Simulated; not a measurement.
**Ga: valence-band photoemission**

Aim: the valence spectrum of Ga from He I to hard X-rays, and which orbitals make each feature.

Calculated with an electronic-structure code; DFT, PBE, plane-wave PAW, default files, scalar-relativistic, in the first sound run; inputs show where later runs differ.

This is a report of a sequence of runs, with most program output left out.

### Step 1. Starting point

Symmetry: Cmce, No. 64, orthorhombic system. Conventional cell: a = 4.523 Å, b = 7.661 Å, c = 4.524 Å, α = 90.00°, β = 90.00°, γ = 90.00°. Ga has 5 Ga at 2.48 to 2.73 Å nearest.

### Step 2. The base run

First the ground state, then the DOS by atom and shell, which the cross sections turn into spectra. The DOS is taken on a denser mesh than the density.

The input, input.yaml:

```yaml
crystal:
  lattice:
    - [2.2615, -3.8305, 0.0]
    - [2.2615, 3.8305, 0.0]
    - [0.0, 0.0, 4.524]
  atoms:
    - { symbol: Ga, position: [0.3451, 0.6549, 0.419] }
    - { symbol: Ga, position: [0.1549, 0.8451, 0.919] }
    - { symbol: Ga, position: [0.6549, 0.3451, 0.581] }
    - { symbol: Ga, position: [0.8451, 0.1549, 0.081] }
kpoints:
  mp_grid: { grid: [10, 10, 8] }
  band_path:
    path:
      - [[0.0, 0.0, 0.0], [-0.5, 0.5, 0.0], [-0.337141, 0.662859, 0.0]]
      - [[0.337141, 0.337141, 0.0], [0.0, 0.0, 0.0], [0.0, 0.0, 0.5], [0.337141, 0.337141, 0.5]]
      - [[-0.337141, 0.662859, 0.5], [-0.5, 0.5, 0.5], [-0.5, 0.5, 0.0]]
      - [[0.0, 0.0, 0.0], [0.0, 0.5, 0.0], [0.0, 0.5, 0.5]]
    npoints: 10
scf:
  occupations: { method: fermi_dirac, width: 0.05 }
  n_extra_bands: 12
hamiltonian:
  xc: pbe
  pseudopotentials: { kind: paw }
output:
  forces: true
  stress: true
  dos:
    projected: true
    de: 0.05
    e_range: [-30, 12]
    nscf_kmesh: { grid: [16, 16, 14] }
  fatbands: true
  write_density: true
  write_potential: true
  elf: true
  volumetric_format: npy
```

Launch:

```
$ dft run input.yaml --threads 2 --pin off --max-ram 4096MiB --backend cpu --events-out ev --progress --plain --runs-dir out
```

The job ended after 40 s (2 threads of Arm Neoverse V2, shared host; peak memory 1.1 GiB; 80 s of CPU time).

Numbers from this step:

```yaml
free_energy: -15132.0594 eV
energy_at_zero_smearing: -15132.0551 eV
smearing_term_ts: 0.008541 eV
fermi_energy: 9.018 eV
symmetry_operations: 8
pressure: 1.888 GPa
zero_of_energy: Fermi level
share_of_occupied_states_in_no_projected_shell: 0.0013 of the occupied states in the window
dos_at_the_fermi_level: 0.6659 states/eV/cell
```

Electronic bands along the path, in eV, zero at the Fermi level; # counts the bands kept:

```csv
point,#3,#4,#5,#6,#7,#8,#9,#10
Γ,-3.69,-1.76,-1.68,-0.78,0.91,0.94,1.05,5.06
halfway,-4.19,-2.66,-2.32,-2.00,1.81,2.85,3.31,3.90
Y,-4.21,-3.25,-1.70,-1.48,1.09,1.21,3.31,3.77
halfway,-5.87,-1.58,-1.53,-1.33,1.41,1.47,1.65,2.36
C0,-6.56,-1.04,-1.02,-0.25,-0.10,1.01,2.01,2.76
jump to Σ0,-6.56,-1.04,-1.02,-0.25,-0.10,1.01,2.01,2.76
halfway,-4.78,-2.81,-1.58,-0.24,0.87,2.23,2.82,3.74
Γ,-3.69,-1.76,-1.68,-0.78,0.91,0.94,1.05,5.06
halfway,-1.34,-1.21,-1.11,-0.48,0.70,1.07,1.73,3.56
Z,-0.19,-0.19,0.02,0.02,0.04,0.04,2.09,2.09
halfway,-4.19,-4.19,-1.77,-1.77,2.50,2.50,3.45,3.45
A0,-6.04,-6.04,-3.61,-3.61,4.08,4.08,5.08,5.08
jump to E0,-6.04,-6.04,-3.61,-3.61,4.08,4.08,5.08,5.08
halfway,-5.44,-5.44,-3.01,-3.01,1.40,1.40,6.42,6.42
T,-5.40,-5.40,-1.25,-1.25,-0.92,-0.92,6.65,6.65
halfway,-4.73,-4.39,-2.74,-1.09,0.81,1.09,2.77,4.43
Y,-4.21,-3.25,-1.70,-1.48,1.09,1.21,3.31,3.77
jump to Γ,-3.69,-1.76,-1.68,-0.78,0.91,0.94,1.05,5.06
halfway,-3.78,-3.41,-1.66,-1.06,1.94,2.32,2.67,3.25
S,-3.47,-3.47,-1.31,-1.31,0.75,0.75,4.08,4.08
halfway,-4.57,-4.57,-1.97,-1.97,1.90,1.90,3.71,3.71
R,-6.21,-6.21,-1.54,-1.54,0.51,0.51,7.11,7.11
```

Of the projections kept (Ga s, Ga p, not projected), the largest for each band there; the rest of the weight can lie on other orbitals:

```csv
point,#3,#4,#5,#6,#7,#8,#9,#10
Γ,Ga p 0.69,Ga s 0.77,Ga p 0.99,Ga p 0.98,Ga p 0.95,Ga p 0.49,Ga p 0.97,Ga p 0.69
Y,Ga s 0.94,Ga p 1.00,Ga s 0.54,Ga p 0.92,Ga p 0.90,Ga p 0.90,Ga p 0.68,Ga p 0.98
C0,Ga p 0.57,Ga p 0.64,Ga p 0.99,Ga p 0.79,Ga s 0.54,Ga p 0.53,Ga p 0.92,Ga p 0.67
Σ0,Ga p 0.57,Ga p 0.64,Ga p 0.99,Ga p 0.79,Ga s 0.54,Ga p 0.53,Ga p 0.92,Ga p 0.67
Γ,Ga p 0.69,Ga s 0.77,Ga p 0.99,Ga p 0.98,Ga p 0.95,Ga p 0.49,Ga p 0.97,Ga p 0.69
Z,Ga s 0.78,Ga s 0.78,Ga p 0.91,Ga p 0.91,Ga p 0.98,Ga p 0.98,Ga p 0.82,Ga p 0.82
```

The DOS has structure finer than the step of the table below, so its rows give means over 1 eV, whole bins alone (the curve runs from -16.7 to 8.12 eV). Peaks (eV: height): total -15.1: 87.4, -14.8: 73.4; Ga 4p -1.3: 1.92, 3.8: 1.57, 5.0: 1.65, 6.3: 1.58; Ga 4s -7.2: 0.649, -5.5: 0.627, -3.3: 0.483, 1.1: 0.801; Ga 3d -15.1: 87.0, -14.8: 73.1.

The DOS by E, zero at the Fermi level; means over each step; values in states/eV/cell:

```csv
E (eV),total,Ga 4p,Ga 4s,Ga 3d
-16,0,0,0,0
-15,39.7,0.107,0.0589,39.5
-14,0.324,4.7e-4,1.4e-4,0.324
-13,0,0,0,0
-12,0,0,0,0
-11,0.134,0.0271,0.106,2.0e-4
-10,0.561,0.210,0.345,0.00269
-9,0.844,0.374,0.458,0.00751
-8,0.874,0.400,0.460,0.00960
-7,1.08,0.481,0.580,0.0128
-6,1.04,0.502,0.521,0.0105
-5,1.24,0.617,0.604,0.0117
-4,0.973,0.523,0.436,0.00891
-3,1.36,0.946,0.397,0.0101
-2,1.58,1.29,0.274,0.0108
-1,1.82,1.58,0.218,0.0124
0,0.857,0.691,0.147,0.00633
1,1.86,1.21,0.587,0.0119
2,1.63,1.12,0.432,0.00903
3,1.88,1.35,0.409,0.00916
4,1.95,1.44,0.336,0.00801
5,2.11,1.56,0.317,0.00712
6,2.03,1.44,0.274,0.00512
7,1.96,1.32,0.233,0.00369
```

Simulated valence spectra by photon energy, shown to 13 eV, since a deeper line would dwarf them at some energies; the 100 % can be that line's tail at the edge; this run's widths, added to any smearing of the DOS itself: Gaussian 0.6 eV, Lorentzian 0.1 eV plus 0.03 an eV of depth. The intensity by binding energy, zero at the Fermi level; values in % of the maximum within 13 eV:

```csv
binding energy (eV),21.2 eV,40.8 eV,60 eV,1486.7 eV,5950 eV
-1.0,1.42,1.85,1.53,2.09,1.83
-0.5,4.08,2.69,1.84,3.30,3.93
0.0,27.2,9.18,3.72,12.9,21.2
0.5,67.0,19.6,6.55,28.1,47.1
1.0,93.7,26.2,8.29,37.7,62.8
1.5,96.8,28.0,9.03,40.6,69.7
2.0,77.0,24.8,8.68,36.2,66.4
2.5,63.9,23.6,8.91,34.9,68.7
3.0,57.4,24.6,9.85,36.9,77.9
3.5,43.6,22.4,9.71,33.9,75.0
4.0,34.0,21.7,10.1,33.1,76.8
4.5,35.0,24.8,11.7,38.2,91.3
5.0,37.5,26.9,12.7,41.4,99.2
5.5,37.1,27.1,13.0,41.5,98.4
6.0,32.0,25.2,12.7,38.3,89.7
6.5,28.2,24.6,12.9,36.9,85.8
7.0,29.5,26.8,14.3,40.2,93.3
7.5,27.0,25.8,14.3,38.0,85.4
8.0,24.8,24.9,14.5,35.9,77.6
8.5,23.6,25.3,15.4,36.0,75.2
9.0,22.0,26.2,16.6,36.5,73.5
9.5,18.1,26.1,17.8,35.2,66.3
10.0,12.9,25.9,19.3,33.3,55.8
10.5,7.52,26.2,21.7,31.6,42.7
11.0,3.13,27.3,25.1,29.8,24.8
11.5,-,32.5,31.8,33.3,14.4
12.0,-,43.9,43.6,44.3,14.4
12.5,-,64.6,64.5,64.8,18.8
```

Maxima picked by a test of local sharpness, so broad peaks and shoulders can be missing; peaks within 0.45 eV of a curve's cut are left out. Valence peaks, by row:

```csv
photon energy (eV),binding energy (eV),height (% of the maximum within 13 eV),main shell,its share (%)
21.2,6.95,29.53,Ga 4p,97.13
21.2,5.2,37.96,Ga 4p,97.64
21.2,1.3,100,Ga 4p,99.62
40.8,14.85,2869,Ga 3d,99.92
40.8,7.05,26.89,Ga 4s,54.51
40.8,5.3,27.3,Ga 4s,56.61
40.8,3,24.59,Ga 4p,43
40.8,1.35,28.34,Ga 4p,65.28
60,14.85,2874,Ga 3d,99.98
1487,14.85,2863,Ga 3d,99.88
1487,8.95,36.49,Ga 4s,55.32
1487,7.05,40.25,Ga 4s,64.32
1487,5.25,41.92,Ga 4s,65.2
1487,3.05,36.96,Ga 4s,51.05
1487,1.4,40.9,Ga 4p,63.09
5950,14.85,754.1,Ga 3d,98.87
5950,7,93.38,Ga 4s,88.51
5950,5.2,100,Ga 4s,87.16
5950,3.15,78.89,Ga 4s,77.61
5950,1.5,69.79,Ga 4s,55.63
```

Shapes are the site's partial DOS without matrix elements, which overweights lines from ligand s bands. Intensity against emission energy less the core level's binding energy, zero at the Fermi level; read off at these points; values in % of the unpolarised maximum:

```csv
emission energy less the core level's binding energy (eV),Ga K-beta valence,"Ga K-beta valence, E along x","Ga K-beta valence, E along y","Ga K-beta valence, E along z",Ga L3-N1
-16.0,3.54,3.59,3.53,3.50,3.13
-15.0,5.40,5.52,5.33,5.35,7.62
-14.0,5.05,5.13,5.03,4.99,4.81
-13.0,5.19,5.26,5.17,5.12,5.19
-12.0,7.09,7.22,7.03,7.00,9.04
-11.0,12.1,12.4,11.9,11.9,26.4
-10.0,21.3,22.0,20.6,21.1,56.4
-9.0,30.7,32.7,28.2,31.1,74.6
-8.0,37.4,41.0,32.5,38.8,82.6
-7.0,43.3,45.6,41.3,42.8,95.0
-6.0,49.3,49.0,52.9,46.0,94.8
-5.0,55.6,52.5,63.0,51.3,99.0
-4.0,62.5,57.7,71.1,58.5,80.8
-3.0,79.1,74.1,88.1,75.0,69.7
-2.0,96.0,86.8,108,92.6,52.2
-1.7,99.3,87.6,113,96.7,49.1
-1.5,99.9,86.9,115,97.9,46.9
-1.0,93.8,79.9,108,92.3,39.7
0.0,54.1,46.9,60.8,53.2,18.7
1.0,23.2,20.3,25.8,22.7,5.64
```

Window up to 8.1 eV. Shell moments, by row:

```csv
element,shell,occupied states an atom,centre of occupied part (eV),rms width of occupied part (eV),centre up to the window's top (eV),rms width up to the window's top (eV)
Ga,4s,1.133,-6.001,2.87,-2.351,5.343
Ga,4p,1.871,-3.895,3.069,0.9292,4.823
Ga,3d,9.983,-14.85,0.5515,-14.82,0.8922
```

Broadened DOS, unweighted empty DOS against E, zero at the Fermi level; read off at these points:

E (eV), broadened DOS, unweighted empty DOS (states/eV/cell) and a bar:
```
    -0.93       0.00 
    -0.62       0.00 
    -0.33       0.06 #
    -0.03       0.29 ####
     0.28       0.71 ##########
     0.47       1.07 ###############
     0.78       1.62 #######################
     1.07       1.99 ############################
     1.18       2.03 ############################
     1.38       1.97 ###########################
     1.68       1.72 ########################
     1.98       1.57 ######################
     2.27       1.65 #######################
     2.58       1.79 #########################
     2.88       1.91 ###########################
     3.17       1.91 ###########################
     3.38       1.87 ##########################
     3.67       1.91 ###########################
     3.98       1.94 ###########################
     4.28       1.99 ############################
     4.58       2.12 #############################
     4.78       2.16 ##############################
     4.88       2.16 ##############################
     5.17       2.06 #############################
     5.47       1.90 ##########################
     5.78       1.91 ###########################
     6.08       2.09 #############################
     6.28       2.15 ##############################
     6.58       2.03 ############################
     6.88       1.90 ##########################
     7.17       1.99 ############################
     7.47       2.09 #############################
```

Valence density in the bc plane of the conventional cell at fractional x = 0.000, with atoms of Ga within 0.2 Å of it. It is the smooth field of the valence electrons, not physical close to the nuclei.

Ten steps, logarithmic in the rise over the least value, from '0' (0 e/Å³) to '9' (34 e/Å³), each cell a mean:
```
113321000000000159952
101111100000000148841
000001111000000123321
000002464100000111100
000013797311122110000
000012796211355310000
000001332112599510000
000011111011488410000
001111000001233210000
024641000000011110000
137972100000000112211
127962100000000135531
```
Columns run along b (7.7 Å), rows up along c (4.5 Å), edges of the conventional cell, whose origin can differ from the input's. Atoms in or near the plane, at fractional coordinates: Ga at (0.65, 0.42), Ga at (0.85, 0.92), Ga at (0.35, 0.58), Ga at (0.15, 0.08).

ELF in the bc plane of the conventional cell at fractional x = 0.000, with atoms of Ga within 0.2 Å of it. It is the smooth field of the valence electrons, not physical close to the nuclei.

Ten even steps from '0' (0.04) to '9' (0.58), each cell a mean:
```
963235763100024411026
975457765320024420025
654566544443235543345
211344212478655775444
001343010489544577531
002443001598411356410
013665324696210144200
235677545795200244200
444456654565433455323
742124531124445775568
840103431001357754469
941013441000146531148
```
Columns run along b (7.7 Å), rows up along c (4.5 Å), edges of the conventional cell, whose origin can differ from the input's. Atoms in or near the plane, at fractional coordinates: Ga at (0.65, 0.42), Ga at (0.85, 0.92), Ga at (0.35, 0.58), Ga at (0.15, 0.08).

Electrostatic potential energy in the bc plane of the conventional cell at fractional x = 0.000, with atoms of Ga within 0.2 Å of it. With pseudopotentials it is smooth inside the atoms' cores, unlike the true potential.

Ten even steps from '0' (-14 eV) to '9' (13 eV), each cell a mean:
```
751015899999998400004
886567888999998400005
999887434799998620037
999973000379887776678
999961000167533578899
999971000265100168999
999984101574000048999
998887656884000048999
974347889997300378999
730003799998766777889
610001799999988753357
610001799999998510015
```
Columns run along b (7.7 Å; values clipped at the 3rd and 97th percentile), rows up along c (4.5 Å), edges of the conventional cell, whose origin can differ from the input's. Atoms in or near the plane, at fractional coordinates: Ga at (0.65, 0.42), Ga at (0.85, 0.92), Ga at (0.35, 0.58), Ga at (0.15, 0.08).

The spectra weight each projected shell by its atomic cross section (Dirac–Hartree–Slater) and angular factor, for unpolarised light with the analyser at 90° from the beam. Broadening, on top of any smearing of the DOS itself: a Gaussian of 0.6 eV and a Lorentzian of 0.1 eV plus 0.03 times the binding energy (full widths), Fermi edge at 300 K. Curves are cut 10 eV under the photon energy, above any shell that the free atom's threshold puts out of reach, or at the lower edge of the window: 11.2 eV at 21.2 eV, 16.7 eV at 40.8 eV, 16.7 eV at 60 eV, 16.7 eV at 1486.7 eV and 16.7 eV at 5950 eV. Dipole terms alone, which is rough above 3 keV; no background, satellites or final-state effects.

Share of each shell in the spectrum's area (%), by photon energy:

```csv
shell,21.2 eV,40.8 eV,60 eV,1486.7 eV,5950 eV
Ga 4s,1.5,2.9,1.3,4.9,36.4
Ga 4p,98.5,2.0,0.3,2.8,7.7
Ga 3d,0.0,95.1,98.3,92.3,55.9
```

Cross sections used, in Mb an electron:

```csv
shell,21.2 eV,40.8 eV,60 eV,1486.7 eV,5950 eV
Ga 4s,0.0091,0.067,0.060,5.8e-4,3.3e-5
Ga 4p,0.35,0.035,0.013,2.1e-4,5.0e-6
Ga 3d,-,0.40,0.76,0.0015,7.6e-6
```

The DOS rests on a finite mesh, so a small value at the Fermi level is uncertain. At the Fermi level the DOS is 0.67 states/eV a cell, and on the broadened curves Ga 4p holds 81 % of the total there.

(Continued in part 2 of 3.)

[Logs are printed without paths, hosts, clocks, repeated set-up lines and the standing remarks that a program may print on its own settings, such as how far it seeks lower states.]

[Hosts, paths, dates, database ids (printed as entryN), source tags and the programs' standing remarks are cut or masked in the printed files.]

[Maps of the electrostatic potential energy from the program leave out the sawtooth potential of an applied field or a dipole correction, so their vacuum need not be flat; work functions include it.]

[Peak lists hold at most the 14 tallest peaks of each spectrum; further lines can be left out.]
